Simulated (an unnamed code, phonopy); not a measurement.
Records of electronic-structure calculations.

```json
{"subject": "BeTe (F-43m): phonons against volume", "lattice_ang": [[0.0, 2.8319, 2.8319], [2.8319, 0.0, 2.8319], [2.8319, 2.8319, 0.0]], "atoms": [["Be", 0.0, 0.0, 0.0], ["Te", 0.25, 0.25, 0.25]], "method": "DFT PBE, scalar-relativistic, plane waves, PAW", "program": "unnamed code and phonopy 4.10.0", "settings_of_one_run": "cutoff 420 eV, 8×8×8 k-mesh, fixed occupations, 4×4×4 q-mesh", "cost": "14 runs, 19 min in all on 2 threads of Arm Neoverse V1, shared host (the runs of this entry)", "notes": "The database entry behind the starting cell differs from later determinations by our own check (an axis about 1.5 % short against later determinations). In doubt: the program warns that the response may not be converged on this k-mesh (unnamed code), which bears on the force constants and all frequencies. The program’s warnings: field response mesh resolution and phonon interpolation lacks quadrupole term. The log warns that the k-mesh is coarse for the response calculation and asks for a check on a denser one.", "results": {"volume_expansion_coefficient_at_300_k": "25.98 1e-6/K", "isothermal_bulk_modulus_at_300_k": "53.94 GPa", "c_p_at_300_k": "21.07 J/mol-atom/K", "grueneisen_parameter_at_300_k": "0.928", "mean_mode_grueneisen_parameter_at_300_k": "0.909"}}
```

[Logs are printed without paths, hosts, clocks, repeated set-up lines and the standing remarks that a program may print on its own settings, such as how far it seeks lower states.]

[Hosts, paths, dates, database ids (printed as entryN), source tags and the programs' standing remarks are cut or masked in the printed files.]

[A step with changed settings may run another functional than the one named; its input shows which.]
